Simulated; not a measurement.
# The vacancy V_K (site 2) in K2MoO4 (C2/m) at charge +1, part 2 of 2

Wanted: the geometry of V_K (site 2) at charge +1 in K2MoO4 (C2/m), and the states that it brings. We take a cell of 56 host atoms with 1 K taken out.

Plane-wave PAW DFT, PBEsol; relaxation and single points of a defect supercell at fixed charge in a uniform background.

So far: The structure; Relaxing the atoms, PBEsol.

## 2. Relaxing the atoms, PBEsol (continued)

Level of this step: plane-wave PAW DFT, PBEsol; relaxation of all atoms of a defect supercell at fixed charge in a uniform background.

Relaxation path:

```
step  energy less that of the first step (eV)  largest force component (eV/Å)
   1                                   0.0000                          3.9604
   2                                  -1.4377                          1.1199
   3                                  -1.6501                          0.7332
   4                                  -1.7198                          0.2070
   5                                  -1.6814                          0.3141
   6                                  -1.7304                          0.1503
   7                                  -1.7338                          0.1590
   8                                  -1.7327                          0.1426
   9                                  -1.7360                          0.0241
  10                                  -1.7363                          0.0241
  11                                  -1.7365                          0.0465
  12                                  -1.7369                          0.0229
  13                                  -1.7370                          0.0102
```

Relaxation steps 5, 8 were tried and not accepted.

The atoms that moved most (Å, from the sites as typed, ahead of the random displacement, the mean shift of all atoms taken out):

```
atom      dx      dy      dz  length
 K14  -0.160   0.347   0.034   0.383
 K13  -0.183  -0.325   0.043   0.376
 O54   0.003   0.342   0.062   0.348
  K4   0.159   0.000  -0.277   0.320
 O28   0.086   0.064   0.236   0.259
 O51   0.225  -0.033  -0.072   0.239
 O53   0.018  -0.221   0.047   0.227
 O47   0.169   0.100   0.052   0.203
```

The largest force component ends at 0.0102 eV/Å, within the tolerance of 0.02 eV/Å. The energy fell by 1.74 eV, counted from the randomly displaced start.

The atoms nearest to the centre after the run:

```
atom  distance (Å)
 O52         2.736
 O24         2.935
 O32         2.943
 O36         2.954
 O28         3.005
 O51         3.082
  K4         3.102
 K14         3.316
 K13         3.318
 O45         3.371
 O46         3.376
```

## 3. Levels and charges at this geometry

The relaxed structure is kept and the sampling changed to a 2×2×2 shifted mesh. This run also reports how far each state near the gap is spread, and the spin density at the nuclei.

The sampling is now a 2×2×2 shifted mesh.

qp1_M2.point/input.yaml reads:

```yaml
crystal:
  checkpoint: "../qp1_M2.relax.run"
  host: checkpoint
total_charge: 1
basis:
  ecutwfc: 420
  xc_grid: 2
hamiltonian:
  xc: pbesol
kpoints:
  mp_grid: { grid: [2, 2, 2], shift: [0.5, 0.5, 0.5] }
magnetization:
  spin_polarized: true
  initial_magnetization: 2
  spin_locking: { lock_magnetization: hard }
scf:
  occupations: { method: fermi_dirac, width: 0.01 }
  max_iter: 60
output:
  forces: true
  eigenvalues: true
  charged_corrections:
    epsilon: [2.71, 2.75, 2.72]
    static_epsilon: [[6.43, 0.0, -0.24], [0.0, 13.84, 0.0], [-0.24, 0.0, 5.46]]
    defect_position: [0.137616, 0.627231, 0.362384]
  eigenstates: { localisation: true }
  populations: true
  efg: {}
  band_densities: [{ bands: [v1, v1] }, { bands: [c1, c1] }]
  write_density: true
  write_potential: true
  volumetric_format: npy
  elf: true
checkpoint:
  read: "../qp1_M2.relax.run"
  write: "../qp1_M2.point.run"
  compress: false
  write_wavefunctions: false
  write_every: 100000
```

On the command line:

```bash
$ dft run input.yaml --threads 4 --pin off --max-ram 7536MiB --backend cpu --events-out ev --progress --plain --runs-dir out
```

Numbers of over 12 decimals in the logs are rounded to 6 here.

Output:

```text
[...]
crystal.checkpoint: the structure is that of <dir>, a `relax` run, at its step 13: its result, under pbesol at a charge of 1 e; 55 atoms read, 0 with a starting moment; crystal.structure_sha256 for this input is
Mo: output.efg is read without spin–orbit coupling, which moves field gradients at and beside such atoms by some per cent and up to a factor of two; PAW files take it under magnetization.noncollinear and magnetization.spin_orbit
[...]
Crystal: 55 atoms, lattice volume = 1005.578 Å³
Basis set: ecut = 420 eV, 19613 PW (Γ), exchange–correlation on 144×160×192 points (8 copies of the dense FFT grid, shifted against one another)
Bands: 275, of which v1, the nominal top of the filled ones, is band 219 counted from 1 (218 counted from 0)
Symmetry: 1 space group operations
[...]
k-points: 4 of 8 (time reversal used)
[...]
Stability of the state it starts from, as read at its close in the collinear treatment: not read negative (Ritz values of 1 − χ₀K, real part plus size of imaginary part, from 0.89 to 1.0, by its mixing steps under no symmetry); [...]
Starting moments: Σ|m| = 2 μB on 55 of 55 sites; this step starts from the density that it was given
[...]
iter 1 solved again at ethr=1.51e-5 eV; its pass at ethr=3.10e-3 eV (dr2=6.62e-2 eV) is discarded
SCF iter   1: F=—  HF=-79903.186561 eV  |F-HF|=—  |Δ(HF+E_count)|=         —  Δρ=2.20e-3 (↑4.22e-5 ↓2.20e-3)  dr2=6.44e-2  dr2_m=1.12e-2  M=2.000 μB ∫|m|=2.477 μB  β_m=0.30  ethr=1.51e-5  ⟨swp⟩=4.0  Hψ=12754  notcnv=0
[...]
spin=Collinear: Kerker preconditioning applied to the charge; magnetization (m = ρ↑ − ρ↓) channel mixes plain (no charge-response kernel on spin).
SCF iter   2: F=—  HF=-79903.184286 eV  |F-HF|=—  |Δ(HF+E_count)|=   2.27e-3  Δρ=8.26e-4 (↑4.68e-4 ↓8.26e-4)  dr2=9.94e-3  dr2_m=1.34e-3  M=2.000 μB ∫|m|=2.476 μB  β_m=0.28  ethr=1.47e-5  ⟨swp⟩=2.0  Hψ=2916  notcnv=0
[...]
SCF iter  24: F=-79903.183506 eV  HF=-79903.183506 eV  |F-HF|=3.48e-9  |Δ(HF+E_count)|=  2.47e-10  Δρ=4.35e-7 (↑1.66e-7 ↓4.35e-7)  dr2=5.44e-9  dr2_m=3.12e-10  M=2.000 μB ∫|m|=2.478 μB  ethr=2.70e-12  ⟨swp⟩=6.5  Hψ=9969  notcnv=0
SCF 1 converged in 24 iterations: F = -79903.183506 eV  dr2 = 5.44e-9
[...]
WARN: The input density's exchange-correlation potential varies sharply where the density is thin. Do not read a vacuum level from v_tot or v_xc, or from such a field of the output density. [...]
SCF converged after 24 iterations
[...]
Magnetization: 2.0000 μB (220.0000 up, 218.0000 down)
Absolute magnetization: 2.4777 μB (∫|ρ↑−ρ↓|, with the PAW one-centre terms)
[...]
Per-site moments (μB) at R_I (Å): [(-0.000227346, 1.089444), (-0.000269388, 1.085842), (-0.00029351, 1.104654), [... 52 left out ...]
Free energy (F): -79903.183506 eV
[...]
Internal energy: -79903.173398 eV  (E = F + TS)
E sigma→0 (E₀):  -79903.178452 eV
Entropy (-TS):   -0.010108 eV (-0.184 meV/atom)
Fermi energy:    3.031857 (↑ 5.259675, ↓ 3.031852) eV
[...]
--- Forces (eV/Å), atoms counted from 1 ---
  atom   1  K      0.00001479     0.00314972    -0.00375873
  atom   2  K     -0.00381405     0.00024173     0.00187175
  [... 1 atom left out ...]
  atom   4  K      0.00084289    -0.00005346     0.01312332
  [... 8 atoms left out ...]
  atom  13  K      0.00466775    -0.00420294    -0.00052931
  atom  14  K      0.00228748    -0.00678363    -0.00308333
  [... 9 atoms left out ...]
  atom  24  O      0.00208562    -0.07770673     0.04760886
  [... 3 atoms left out ...]
  atom  28  O     -0.01234769     0.03795049     0.00732776
  [... 3 atoms left out ...]
  atom  32  O      0.00217280     0.04733924    -0.03154899
  [... 3 atoms left out ...]
  atom  36  O      0.01679807    -0.03577294    -0.02280021
  [... 8 atoms left out ...]
  atom  45  O      0.02374951    -0.00824968    -0.01665812
  [... 5 atoms left out ...]
  atom  51  O     -0.01282707     0.00628817    -0.01196391
  atom  52  O      0.00235760     0.00673844     0.00677914
  [... 3 atoms left out ...]
  max |Σ_I F_I| component: 1.12e-5 eV/Å
--- PAW observables at the nuclei: V_zz in 10²¹ V/m², potentials from the cell's mean, atoms counted from 1 ---
  [... 6 lines on atoms farther from the defect left out ...]
  atom   4  K  V_zz =    -1.201594   η = 0.3221   by run symmetry: allowed
            electrostatic potential = -2065.300325 V   contact ρ = 34665.075278 e/Å³   contact ρ_s (e/Å³): all electrons -0.013608, valence -0.013284
  [... 16 lines on atoms farther from the defect left out ...]
  atom  13  K  V_zz =    +1.993531   η = 0.5298   by run symmetry: allowed
[...]
atom  14  K  V_zz =    +1.795738   η = 0.5361   by run symmetry: allowed
[...]
atom  24  O  V_zz =    +0.491516   η = 0.9228   by run symmetry: allowed
[...]
atom  28  O  V_zz =    -0.531625   η = 0.3733   by run symmetry: allowed
[...]
atom  32  O  V_zz =    -0.584245   η = 0.3838   by run symmetry: allowed
[...]
atom  36  O  V_zz =    -1.203049   η = 0.9901   by run symmetry: allowed
[...]
atom  45  O  V_zz =    +1.500750   η = 0.8327   by run symmetry: allowed
[...]
atom  51  O  V_zz =    +2.235346   η = 0.6383   by run symmetry: allowed
[...]
atom  52  O  V_zz =    +2.785172   η = 0.5828   by run symmetry: allowed
[...]
--- Charged-cell corrections in eV (Makov–Payne, q = +1.000 e, ε = [2.710, 2.750, 2.720] of the electrons, [[6.430, 0.000, -0.240], [0.000, 13.840, 0.000], [-0.240, 0.000, 5.460]] with the ions) ---
[...]
F Makov-Payne    = n/a  (the rows are of the electrons' constant alone; dft place-levels tells what screens the charge)
[...]
--- Band table (eV; the first three rows and the last of 8) ---
[...]
[... further k-points left out ...]
--- Löwdin populations: 55 sites ---
  site symbol       q [e]    m [muB]
     0      K      8.1886    -0.0011
     1      K      8.1892    -0.0012
  [... 1 atom left out ...]
     3      K      8.1832    -0.0010
  [... 8 atoms left out ...]
    12      K      8.1757    -0.0010
    13      K      8.1770    -0.0010
  [... 9 atoms left out ...]
    23      O      6.6535     0.0457
  [... 3 atoms left out ...]
    27      O      6.6551     0.0527
  [... 3 atoms left out ...]
    31      O      6.6541     0.0534
  [... 3 atoms left out ...]
    35      O      6.6458     0.0910
  [... 8 atoms left out ...]
    44      O      6.6696     0.0824
  [... 5 atoms left out ...]
    50      O      6.6229     0.0933
    51      O      6.5980     0.1052
  [... 3 atoms left out ...]
  spilling = 0.005709 (of n_electrons = 438.000000)
--- Band densities, each state counted as filled ---
  window                                       electrons  max residual (eV)  cut levels
  bands: [v1, v1]                    1.000000 + 1.000000             4.0e-8           0
  bands: [c1, c1]                    1.000000 + 1.000000             4.0e-5           0
```

Elapsed: 5.6 min, on 4 threads of Arm Neoverse V1, shared host; peak memory 5.5 GiB; 22 min of CPU time.

In the SCF lines HF is the Harris–Foulkes energy and dr2 the Hartree energy of the density residual, in eV; the loop may stop once dr2 is under the threshold and the program's other checks hold. Hψ counts applications of the Hamiltonian.

Under PBEsol at a 2×2×2 shifted mesh the largest force component on this structure is 0.18 eV/Å, so it isn't at rest in these settings.

States next to the filling edge at the first k-point, on the run's own zero (eigenstates.tsv). The participation number counts the atoms that a state is spread over, of 55; bands count from 0.

```
spin  band  energy (eV)  occupation  participation  largest share on  share
down   212        2.894        1.00           28.0               O36   0.06
down   213        2.913        1.00           29.0               O36   0.05
down   214        2.934        1.00           24.6               O30   0.07
down   215        2.962        1.00           27.3               O54   0.07
down   216        2.972        1.00           25.6               O36   0.08
down   217        3.015        0.84           28.6               O45   0.07
down   218        3.057        0.07           20.8               O48   0.10
down   219        3.079        0.01           20.6               O30   0.11
down   220        7.577        0.00           18.6              Mo23   0.14
down   221        7.708        0.00           16.2              Mo23   0.16
down   222        7.717        0.00           13.9              Mo19   0.20
  up   214        2.792        1.00           26.0               O45   0.08
  up   215        2.819        1.00           26.2               O24   0.07
  up   216        2.840        1.00           21.9               O45   0.09
  up   217        2.867        1.00           22.9               O53   0.07
  up   218        2.877        1.00           26.3               O31   0.06
  up   219        2.898        1.00           18.4               O54   0.11
  up   220        7.570        0.00           18.3              Mo23   0.13
  up   221        7.668        0.00           15.0              Mo19   0.16
  up   222        7.693        0.00           16.3              Mo19   0.17
  up   223        7.705        0.00           18.2              Mo16   0.15
  up   224        7.715        0.00           15.0              Mo23   0.16
```

Valence electrons by atom (Löwdin), nearest atoms first, with the excess over far atoms of the same element, which can also hold differences between inequivalent host sites (the log counts sites from 0):

```
atom  distance from the centre (Å)  electrons  excess
 O52                          2.74      6.598  -0.068
 O24                          2.93      6.653  -0.013
 O32                          2.94      6.654  -0.012
 O36                          2.95      6.646  -0.020
 O28                          3.01      6.655  -0.011
 O51                          3.08      6.623  -0.043
  K4                          3.10      8.183  -0.004
 K14                          3.32      8.177  -0.010
```

The largest moments in the atoms' spheres: O30 0.12, O48 0.10, O39 0.09, O26 0.08, O52 0.08, O51 0.07 μB.

Contact couplings A = (2/3) μ0 ge μB gN μN ρs / (2S h), for each element's most abundant magnetic isotope:

```
atom  isotope  distance from the centre (Å)  contact spin density (e/Å³)  A (MHz)
Mo20     95Mo                          4.24                       -0.185      4.0
Mo16     95Mo                          6.80                       -0.160      3.5
Mo19     95Mo                          4.24                       -0.152      3.3
Mo18     95Mo                          3.74                       -0.145      3.1
Mo17     95Mo                          3.72                       -0.141      3.1
Mo21     95Mo                          4.54                       -0.133      2.9
Mo22     95Mo                          4.57                       -0.119      2.6
Mo23     95Mo                          6.18                       -0.113      2.4
 O30      17O                          5.35                       0.0367     -1.6
 O26      17O                          4.53                       0.0283     -1.3
```

Spin density in the bc plane at fractional x = 0.138, through the centre, with atoms of K and O within 0.45 Å of it.

Ten even steps from '0' (0.00 e/Å³) to '9' (0.13 e/Å³), each cell a mean:
```
00000000000000000000000000000000
00000100000000000000000000000000
00000144100000000000000000000000
00000014410000000000000000000000
00000000120000000000000000000000
00000000000000000000000000000000
00000000000000000000000000000000
00000000000000000000000000000011
00000000000000000000000011000012
00000000000000000000000246300000
00000000000000000000000023310000
00000000000000000000000000000000
00000000000000000000000000000000
00000000000000000000000000000000
00000133000000000000000000000000
00000002200000000000000000000000
00000000100000000000000000000000
00000000000000000000000000000000
00000000000000000000000000000000
00000000000000000000000000000000
10000000000000000000000121000001
00000000000000000000000269400000
00000000000000000000000168510000
00000000000000000000000002200000
```
Columns run along b (11.3 Å), rows up along c (13.7 Å). Atoms in or near the plane, at fractional coordinates: K at (0.63, 0.86), O at (0.99, 0.65), O at (0.78, 0.08), O at (0.78, 0.59), O at (0.23, 0.36), O at (0.24, 0.85).

ELF in the bc plane at fractional x = 0.138, through the centre, with atoms of K and O within 0.45 Å of it. It is the smooth field of the valence electrons, not physical close to the nuclei.

Ten even steps from '0' (0.00) to '9' (0.87), each cell a mean:
```
00233211024531037763000012566520
00267764211332027999730000011000
21037987862111004998897100000012
88522796688410000499889720000037
99984158999741000026999950011015
48999512688741000000246751046521
22589851024310000001211100048996
85113431000000000002577631027999
99620000000000001000379998411689
88741001100000000000037866862036
34321012442100000000003787897201
01111111355420000000000257898620
01343221135653100000000002455420
00378875212343200000000000000000
31038977852111100000000000000123
98512786797300000000000000000158
99984158999620000000000000000016
58999512588620000000000000245421
32589851023210000001332100147886
96213541000000000001467641015899
99841000000000000000379987400479
88874100000000000000148877861025
24542101221000000000013786797200
00111110244310011000000258898620
```
Columns run along b (11.3 Å), rows up along c (13.7 Å). Atoms in or near the plane, at fractional coordinates: K at (0.63, 0.86), O at (0.99, 0.65), O at (0.78, 0.08), O at (0.78, 0.59), O at (0.23, 0.36), O at (0.24, 0.85).

Electrostatic potential energy in the bc plane at fractional x = 0.138, through the centre, with atoms of K and O within 0.45 Å of it. With pseudopotentials it is smooth inside the atoms' cores, unlike the true potential.

Ten even steps from '0' (-32 eV) to '9' (11 eV), each cell a mean:
```
99998767899999987778999999999999
99998767789999986313689999999999
88999401489999998400026899999988
66789830028999999841001689999987
52358996215999999986311479999997
85325799988999999999876678999999
98765789999999999999999999999779
69988888999999999999999999999612
16999999999999998899996247999962
77889999999999999999998200499999
98877889999999999999999840049999
99876678999999999999999998668999
99987667899999999999999999999999
99998557889999999999999999999999
88998201589999999999999999999888
55789820048999999999999999999986
41258996337999999999999999999987
74214799999999999999999999999999
98755789999999999999999999999989
58988888999999999999999999999953
14899999999999999999997468999984
76789999999999999999998101599999
99888889999999999999999720049999
99987678999999999999999996448999
```
Columns run along b (11.3 Å; values clipped at the 3rd and 97th percentile), rows up along c (13.7 Å). Atoms in or near the plane, at fractional coordinates: K at (0.63, 0.86), O at (0.99, 0.65), O at (0.78, 0.08), O at (0.78, 0.59), O at (0.23, 0.36), O at (0.24, 0.85).

From the caveats of place-levels on the PBEsol run of this state at a 2×2×2 shifted mesh, each cut to its opening words:

- charge +1 (2 μB): it parts from the run at its places by a charge that spreads by about 3.3 Å along one vector (1.3 Å or more is wide), by its potential at epsilon [2.71, 2.75, [...]
- charge +1 (2 μB): a band-filling correction moves a carrier to the host's band edge, which changes its energy by -0.216 eV
- charge +1 (2 μB): the host's ions (past the first shell or, of a walk that freed a part, those that it held) aren't shown at rest: they stand up to 0.383 Å off their sites, 5.05 [...]

## 4. Summary of results

* charge: +1
* total moment: 2.00 μB, locked in the input
* energy gained in the first finished relaxation of this state as set up: 1.74 eV, from the randomly displaced start
* largest displacement from the ideal sites: 0.38 Å
* atoms nearest to the centre: O 2.74, O 2.93, O 2.94, O 2.95, O 3.01, O 3.08, K 3.10 Å
* states at the filling edge: filled in part
* largest moment in an atom's sphere: 0.12 μB on O30

What this shows: At charge +1 the cell relaxes by 1.74 eV from its start (a figure that depends in part on that start) in its first finished relaxation; after the last one (PBEsol) atoms stand up to 0.38 Å from the ideal sites. place-levels (PBEsol) holds charge +1 at 2 μB (lowest) and 0 μB (0.04 eV over the lowest), and puts (+1/0) at 0.00 eV (with band filling) above the valence top, with a gap of 4.33 eV. The energy fell by 1.737 eV from the randomly displaced start; against the sites as typed, K14 ends farthest off, by 0.38 Å, once the mean shift is taken out. Against a neutral run at the same places, place-levels reads the difference in charge as wide (3.25 Å where it is widest against the cell, wide from 1.32 Å); the carrier so read can be that of either run. Under PBEsol at a 2×2×2 shifted mesh, some levels at the filling edge are filled in part, under a smearing of 0.01 eV. Under PBEsol at a 2×2×2 shifted mesh, the place-levels run that reads this state adds a band-filling term of -0.22 eV, which it does where it finds carriers beyond a band edge of the host. Under PBEsol the spin or a carrier reads as spread out; as far as it is, those hyperfine couplings shrink as the cell grows and aren't those of a centre alone. Keep in mind: PBEsol makes the gap too small and tends to spread out bound carriers; force components of up to 0.18 eV/Å remain in a run at the final settings.

[Logs are printed without paths, hosts, clocks, repeated set-up lines and the standing remarks that a program may print on its own settings, such as how far it seeks lower states.]

[Hosts, paths, dates, database ids (printed as entryN), source tags and the programs' standing remarks are cut or masked in the printed files.]

[A defect's name tells the site on which it was built; relaxed atoms can leave that site.]

[For some hosts the program warned that the k-mesh of the response run may be too coarse for force constants and the static dielectric constant; such warnings are not shown here.]
